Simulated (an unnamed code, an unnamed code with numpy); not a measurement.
# CdS: the band gap under zero-point and thermal motion, part 4 of 5

Wanted: the zero-point renormalisation and temperature dependence of the gap of CdS. The cell was relaxed beforehand at this level; its volume lies 3.9 % under that of the starting entry.

unnamed code; DFT LDA, scalar-relativistic, plane waves, PAW; PAW set soft_1.

So far, gap on the ground-state mesh (eV): 0.947 in steps 2, 3, 4 and 5.

## (8) Displaced supercell, sign -1

The mirror configuration, which cancels the odd orders.

input.yaml

```yaml
crystal:
  lattice:
    - [0.0, 8.6353024611, 8.6353024611]
    - [8.6353024611, 0.0, 8.6353024611]
    - [8.6353024611, 8.6353024611, 0.0]
  atoms:
    - { symbol: Cd, position: [0.001819645, -0.0048809415, -0.0025760762] }
    - { symbol: Cd, position: [0.3366390435, -0.001982016, -0.0005794891] }
    - { symbol: Cd, position: [0.66512133, 0.0009027649, 0.0089565279] }
    - { symbol: Cd, position: [0.0028330336, 0.3392557146, -0.0050313766] }
    - { symbol: Cd, position: [0.3397363182, 0.3272900594, 0.0014263621] }
    - { symbol: Cd, position: [0.6619727714, 0.3431680529, 0.0006652372] }
    - { symbol: Cd, position: [0.0077654977, 0.6646108807, -0.0033127265] }
    - { symbol: Cd, position: [0.3336289927, 0.661518225, 0.0008831154] }
    - { symbol: Cd, position: [0.675958519, 0.6706861252, -0.0088099266] }
    - { symbol: Cd, position: [0.0009506147, 0.002699158, 0.3242015067] }
    - { symbol: Cd, position: [0.330970327, 0.0024707518, 0.3384399081] }
    - { symbol: Cd, position: [0.665295785, -0.0011213251, 0.3359674721] }
    - { symbol: Cd, position: [-0.0062017446, 0.3365550439, 0.3387620917] }
    - { symbol: Cd, position: [0.3340607233, 0.3360403871, 0.3301883052] }
    - { symbol: Cd, position: [0.6688076022, 0.3310435147, 0.335681123] }
    - { symbol: Cd, position: [0.0016348367, 0.6622943107, 0.334301051] }
    - { symbol: Cd, position: [0.3343770172, 0.6692922926, 0.3250393013] }
    - { symbol: Cd, position: [0.6677332898, 0.6546303262, 0.3385580711] }
    - { symbol: Cd, position: [-0.0037260822, 0.001296354, 0.6726945884] }
    - { symbol: Cd, position: [0.3377458556, 0.0048027282, 0.6642364909] }
    - { symbol: Cd, position: [0.671990185, 0.0018420721, 0.6622304135] }
    - { symbol: Cd, position: [-0.0050641386, 0.3324577547, 0.6681291638] }
    - { symbol: Cd, position: [0.3279103217, 0.3333092798, 0.6678045995] }
    - { symbol: Cd, position: [0.6668018569, 0.3359284188, 0.6645407225] }
    - { symbol: Cd, position: [-0.0050110255, 0.6679821207, 0.6637959424] }
    - { symbol: Cd, position: [0.3320454169, 0.6612540121, 0.6688201039] }
    - { symbol: Cd, position: [0.6592419101, 0.6737045127, 0.6688232188] }
    - { symbol: S, position: [0.2458057447, 0.2506245005, 0.2467831404] }
    - { symbol: S, position: [0.582589991, 0.2456252258, 0.2518919619] }
    - { symbol: S, position: [0.9204852223, 0.251402221, 0.2505633134] }
    - { symbol: S, position: [0.2441968995, 0.585695571, 0.2515281955] }
    - { symbol: S, position: [0.5861805172, 0.5849103324, 0.2512759447] }
    - { symbol: S, position: [0.9228998925, 0.5766182328, 0.2503797173] }
    - { symbol: S, position: [0.2540860214, 0.9241937562, 0.2386583001] }
    - { symbol: S, position: [0.5764134681, 0.8983711522, 0.2646420991] }
    - { symbol: S, position: [0.9042009562, 0.9167614594, 0.2535659982] }
    - { symbol: S, position: [0.2490863826, 0.2457779989, 0.5809109529] }
    - { symbol: S, position: [0.5756095579, 0.2496865223, 0.5897074836] }
    - { symbol: S, position: [0.9131387484, 0.2581761245, 0.5820367978] }
    - { symbol: S, position: [0.2474824462, 0.5817252088, 0.5763642835] }
    - { symbol: S, position: [0.5795337516, 0.5783658568, 0.5942097279] }
    - { symbol: S, position: [0.9128004064, 0.5835913199, 0.5770268183] }
    - { symbol: S, position: [0.2486954037, 0.916262158, 0.5872771254] }
    - { symbol: S, position: [0.5847284375, 0.9224402489, 0.5823724972] }
    - { symbol: S, position: [0.916405666, 0.9214548004, 0.5833780576] }
    - { symbol: S, position: [0.2567145649, 0.2466582439, 0.9180925383] }
    - { symbol: S, position: [0.5949639288, 0.2444834586, 0.9196021774] }
    - { symbol: S, position: [0.9085994774, 0.2505304842, 0.9227752166] }
    - { symbol: S, position: [0.253693357, 0.5758929216, 0.9161931859] }
    - { symbol: S, position: [0.5866518936, 0.583735016, 0.9156185438] }
    - { symbol: S, position: [0.9282271086, 0.5812640229, 0.9122372811] }
    - { symbol: S, position: [0.2415616742, 0.9208036639, 0.9149504167] }
    - { symbol: S, position: [0.5852601154, 0.9173101447, 0.9197292374] }
    - { symbol: S, position: [0.912323652, 0.9129174669, 0.9198431867] }
kpoints:
  mp_grid: { grid: [2, 2, 2] }
hamiltonian:
  xc: lda
  pseudopotentials: { kind: paw, paw: { folder: soft_1 }, xc_functional: pbe }
scf:
  occupations: { method: gaussian, width: 0.01 }
  n_extra_bands: 13
output:
  forces: true
  stress: true
  eigenvalues: true
  eigenstates: { kpoints: [[0.0, 0.0, 0.0], [0.0, 0.0, 0.0]] }
```

On the command line:

```bash
$ dft run input.yaml --threads 4 --pin off --max-ram 10240MiB --backend cpu --events-out ev --progress --plain --runs-dir out
```

Numbers of over 12 decimals in the logs are rounded to 6 here.

What it wrote:

```text
[...]
Crystal: 54 atoms, lattice volume = 1287.842 Å³
Basis set: ecut = 420 eV, 25125 PW (Γ)
Bands: 364, of which v1, the nominal top of the filled ones, is band 351 counted from 1 (350 counted from 0)
Symmetry: 1 space group operations
[...]
k-points: 8
[...]
k-point 0: bands = [... 347 lower, 6.6513, 7.2034, 7.2083, 7.2140, 8.1380, 9.9083, 9.9229, 9.9622, ... 9 higher]
  k-point 1: bands = [... 347 lower, 6.9610, 6.9820, 6.9946, 7.0072, 9.3380, 9.3579, 9.9850, 10.6193, ... 9 higher]
  k-point 2: bands = [... 347 lower, 6.9411, 6.9674, 7.0130, 7.0183, 9.3293, 9.3829, 10.0141, 10.6286, ... 9 higher]
  k-point 7: bands = [... 347 lower, 6.9593, 6.9748, 6.9969, 7.0149, 9.3441, 9.3601, 9.9898, 10.6355, ... 9 higher]
[key lines of the parts left out:]
SCF converged after 9 iterations
Free energy (F): -242693.953527 eV
Fermi energy:    7.675997 eV
P = ⅓ Tr σ = 0.2027 GPa (2.027 kbar)
```

Wall time 4.1 min (4 threads of Arm Neoverse V1, shared host); peak memory 8.3 GiB.

This step gave:

| Item | Value |
| --- | --- |
| free energy | -242693.9535 eV |
| pressure | 0.2027 GPa |
| energy per atom | -4494.3325 eV |

From the run's Fermi level; bands 1 to 351 are filled. Levels at the listed points:

| k1 | k2 | k3 | band 349 (eV) | band 350 (eV) | band 351 (eV) | band 352 (eV) | band 353 (eV) | band 354 (eV) |
| --- | --- | --- | --- | --- | --- | --- | --- | --- |
| 0 | 0 | 0 | -0.4726 | -0.4676 | -0.462 | 0.462 | 2.232 | 2.247 |
| 0 | 0 | 0 | -0.4726 | -0.4676 | -0.462 | 0.462 | 2.232 | 2.247 |

The run ends at a pressure of 0.20 GPa, with forces up to 1.1 eV/Å.

## (9) The gap's renormalisation

Each thermal configuration displaces all atoms of the supercell along all modes at once, with r.m.s. amplitudes and random signs, and is paired with its mirror image. A pair's edges are averaged and taken against the cell at rest. The pairs give the spread. Only the first pair of displaced runs is shown.

This step: DFT LDA, scalar-relativistic, plane waves, PAW; PAW set soft_1 (unnamed code with numpy post-processing).

Numbers from this step:

| Quantity | Value |
| --- | --- |
| gap at rest | 0.945 eV |
| modes left out | 0 |
| atoms | 54 |
| zero point renormalisation | -13 meV |
| Fröhlich term left out | -38.7 meV at 0 K: isotropic Froehlich term of the waves longer than the supercell, not in the shifts above |

Fixed cell; edges from the mean electrostatic potential; means over the degenerate sets; no Froehlich term for waves longer than the supercell. Renormalisation, by row:

| T (K) | pairs of lines | gap shift (meV) | standard error (meV) | valence edge (meV) | conduction edge (meV) | potential energy (meV/atom) | harmonic value (meV/atom) | pressure change (GPa) |
| --- | --- | --- | --- | --- | --- | --- | --- | --- |
| 0 | 4 | -13 | 1.6 | 6.2 | -6.7 | 16.68 | 16.64 | 0.21 |
| 300 | 4 | -29.9 | 5.4 | -0.9 | -30.8 | 41.08 | 41.21 | 0.11 |
| 600 | 3 | -69.8 | 7.8 | 1 | -68.7 | 77.23 | 77.73 | 0.08 |

Electron-phonon part at fixed cell. Gap against temperature:

| temperature (K) | gap (eV) |
| --- | --- |
| 0 | 0.932 |
| 300 | 0.915 |
| 600 | 0.875 |

## (10) Another volume, V/V0 0.985

A slightly different volume, for the modes' and the gap's change with it.

This step: DFT LDA, scalar-relativistic, plane waves, PAW; PAW set soft_1 (unnamed code).

System of this step: CdS. Symmetry: F-43m, No. 216, cubic system. The conventional cell has a = 5.728 Å, b = 5.728 Å, c = 5.728 Å, α = 90.00°, β = 90.00°, γ = 90.00°. Nearest to Cd lie 4 S at 2.48 Å. Nearest to S lie 4 Cd at 2.48 Å. Farther neighbours and most contacts between anions are not listed.

input.yaml

```yaml
crystal:
  lattice:
    - [0.0, 2.8639694163, 2.8639694163]
    - [2.8639694163, 0.0, 2.8639694163]
    - [2.8639694163, 2.8639694163, 0.0]
  atoms:
    - { symbol: Cd, position: [0.0, 0.0, 0.0] }
    - { symbol: S, position: [0.75, 0.75, 0.75] }
kpoints:
  mp_grid: { grid: [9, 9, 9] }
hamiltonian:
  xc: lda
  pseudopotentials: { kind: paw, paw: { folder: soft_1 }, xc_functional: pbe }
scf:
  occupations: { method: fixed }
output:
  forces: true
  stress: true
  eigenvalues: true
```

What it wrote:

```text
[...]
Crystal: 2 atoms, lattice volume = 46.982 Å³
Basis set: ecut = 420 eV, 941 PW (Γ)
Bands: 17, of which v1, the nominal top of the filled ones, is band 13 counted from 1 (12 counted from 0)
Symmetry: 24 space group operations
[...]
k-points: 35 of 729 (time reversal used)
[...]
SCF iter   1: F=—  HF=-8988.767425 eV  |F-HF|=—  |Δ(HF+E_count)|=         —  Δρ=2.35e-2  dr2=2.26e-1  ethr=3.10e-3  ⟨swp⟩=5.1  Hψ=2674  notcnv=0  defer=64
[...]
SCF iter   7: F=-8988.699727 eV  HF=-8988.699727 eV  |F-HF|=1.00e-10  |Δ(HF+E_count)|=   2.86e-8  Δρ=2.35e-6  dr2=9.81e-10  ethr=3.85e-10  ⟨swp⟩=6.9  Hψ=2808  notcnv=0
SCF 1 converged in 7 iterations: F = -8988.699727 eV  dr2 = 9.81e-10
[...]
SCF converged after 7 iterations
Free energy (F): -8988.699727 eV
[...]
Internal energy: -8988.699727 eV  (E = F + TS)
E sigma→0 (E₀):  -8988.699727 eV
Fermi energy:    7.427267 eV
[...]
--- Stress (GPa, compression-positive) ---
        1.066018       0.000000      -0.000000
        0.000000       1.066018       0.000000
       -0.000000       0.000000       1.066018
  P = ⅓ Tr σ = 1.0660 GPa (10.660 kbar)
--- Band table (eV; the first three rows and the last of 35) ---
  k-point 0: bands = [... 9 lower, 0.0091, 7.4273, 7.4273, 7.4273, 8.4053, 13.7422, 13.7422, 13.7422]
  k-point 1: bands = [... 9 lower, 0.0077, 6.4708, 7.3156, 7.3156, 9.1812, 13.5204, 13.9170, 13.9170]
  k-point 2: bands = [... 9 lower, 0.0104, 5.0730, 7.0505, 7.0505, 9.9602, 13.4472, 14.2342, 14.2342]
  k-point 34: bands = [... 9 lower, 0.7005, 3.1631, 4.7570, 5.2424, 12.5797, 12.7763, 14.3087, 15.7362]
```

Run time: 0.92 s. Hardware: 4 threads; peak memory 0.31 GiB; 3 s of CPU time.

Numbers from this step:

```
free energy                         : -8988.6997 eV
pressure                            : 1.066 GPa
energy per atom                     : -4494.3499 eV
volume per atom                     : 23.49 Å³/atom
gap on the ground-state mesh        : 0.9780 eV
direct gap on the ground-state mesh : 0.9780 eV
```

At this level the gap is 0.98 eV on the k-mesh of the self-consistent run, which can miss the band edges.

## (11) Band edges at this volume, V/V0 0.985

input.yaml, the sections that differ from step 10:

```yaml
scf:
  occupations: { method: gaussian, width: 0.01 }
  n_extra_bands: 8
output:
  eigenvalues: true
  eigenstates: { kpoints: [[0.0, 0.0, 0.0], [0.0, 0.0, 0.0]] }
checkpoint:
  read: start.run
  write: ck
  compress: false
  write_wavefunctions: false
  write_every: 100000
# crystal, kpoints, hamiltonian: as in step 10
```

What it wrote:

```text
[...]
Crystal: 2 atoms, lattice volume = 46.982 Å³
Basis set: ecut = 420 eV, 941 PW (Γ)
Bands: 21, of which v1, the nominal top of the filled ones, is band 13 counted from 1 (12 counted from 0)
Symmetry: 24 space group operations
[...]
k-points: 35 of 729 (time reversal used)
[...]
SCF iter   2: F=-8988.699727 eV  HF=-8988.699727 eV  |F-HF|=2.04e-9  |Δ(HF+E_count)|=   2.38e-8  Δρ=2.63e-6  dr2=2.86e-9  ethr=7.92e-12  ⟨swp⟩=5.3  Hψ=2459  notcnv=0
SCF 1 converged in 2 iterations: F = -8988.699727 eV  dr2 = 2.86e-9
[...]
SCF converged after 2 iterations
Free energy (F): -8988.699727 eV
[...]
Internal energy: -8988.699727 eV  (E = F + TS)
E sigma→0 (E₀):  -8988.699727 eV
Fermi energy:    7.916332 eV
[...]
--- Band table (eV; the first three rows and the last of 35) ---
  k-point 0: bands = [... 9 lower, 0.0092, 7.4273, 7.4273, 7.4273, 8.4053, 13.7422, 13.7422, 13.7422, ... 4 higher]
  k-point 1: bands = [... 9 lower, 0.0077, 6.4707, 7.3156, 7.3156, 9.1812, 13.5205, 13.9170, 13.9170, ... 4 higher]
  k-point 2: bands = [... 9 lower, 0.0105, 5.0730, 7.0505, 7.0505, 9.9602, 13.4472, 14.2342, 14.2342, ... 4 higher]
  k-point 34: bands = [... 9 lower, 0.7005, 3.1631, 4.7570, 5.2424, 12.5797, 12.7763, 14.3087, 15.7362, ... 4 higher]
```

It took 1 s on 4 threads; peak memory 0.32 GiB.

From the run's Fermi level; bands 1 to 13 are filled. Levels at the listed points:

| k1 | k2 | k3 | band 11 (eV) | band 12 (eV) | band 13 (eV) | band 14 (eV) | band 15 (eV) | band 16 (eV) |
| --- | --- | --- | --- | --- | --- | --- | --- | --- |
| 0 | 0 | 0 | -0.4891 | -0.4891 | -0.4891 | 0.489 | 5.826 | 5.826 |
| 0 | 0 | 0 | -0.4891 | -0.4891 | -0.4891 | 0.489 | 5.826 | 5.826 |

## (12) Phonons, V/V0 0.985

input.yaml, the sections that differ from step 11:

```yaml
scf:
  occupations: { method: fixed }
output:
  eigenvalues: true
phonons:
  method: dfpt
  qmesh: [3, 3, 3]
  temperatures: { t_max: 1000, t_step: 50 }
  qpath:
    path:
      - [[0.0, 0.0, 0.0], [-0.5, -0.5, 0.0], [-0.375, -0.375, 0.25]]
      - [[-0.375, 0.0, 0.375], [0.0, 0.0, 0.0], [0.0, 0.0, 0.5], [-0.5, -0.25, 0.25], [-0.5, -0.5, 0.0]]
    npoints: 10
# crystal, kpoints, hamiltonian: as in step 11
# checkpoint: removed
```

What it wrote:

```text
[...]
Crystal: 2 atoms, lattice volume = 46.982 Å³
Basis set: ecut = 420 eV, 941 PW (Γ), exchange–correlation on 60×60×60 points (8 copies of the dense FFT grid, shifted against one another)
Bands: 17, of which v1, the nominal top of the filled ones, is band 13 counted from 1 (12 counted from 0)
Symmetry: 24 space group operations
k-points: 35 of 729 (time reversal used)
[...]
optical modes at Γ + LO–TO along q̂ = [0.0000, 1.0000, 0.0000]:
      ω (cm⁻¹)  modes    IR ((D/Å)²/amu)
        250.63      2             8.2743
        302.12      1             4.1372
  optical modes at Γ + LO–TO along q̂ = [0.0000, 0.0000, 1.0000]:
      ω (cm⁻¹)  modes    IR ((D/Å)²/amu)
        250.63      2             8.2743
        302.12      1             4.1372
--- Phonons (arbitrary-q DFPT): 4 irreducible q on the 3×3×3 mesh ---
[...]
interpolated dispersion: 63 rows × 6 modes
[...]
[key lines of the parts left out:]
SCF converged after 9 iterations
Free energy (F): -8988.699727 eV
Fermi energy:    7.427269 eV
```

Wall time 83 s (4 threads); peak memory 1.1 GiB.

(Part 4 of 5 ends here.)

[Launcher and loader lines and one remark on files are left out of these logs.]

[Logs are printed without paths, hosts, clocks, repeated set-up lines and the standing remarks that a program may print on its own settings, such as how far it seeks lower states.]

[Hosts, paths, dates, database ids (printed as entryN), source tags and the programs' standing remarks are cut or masked in the printed files.]
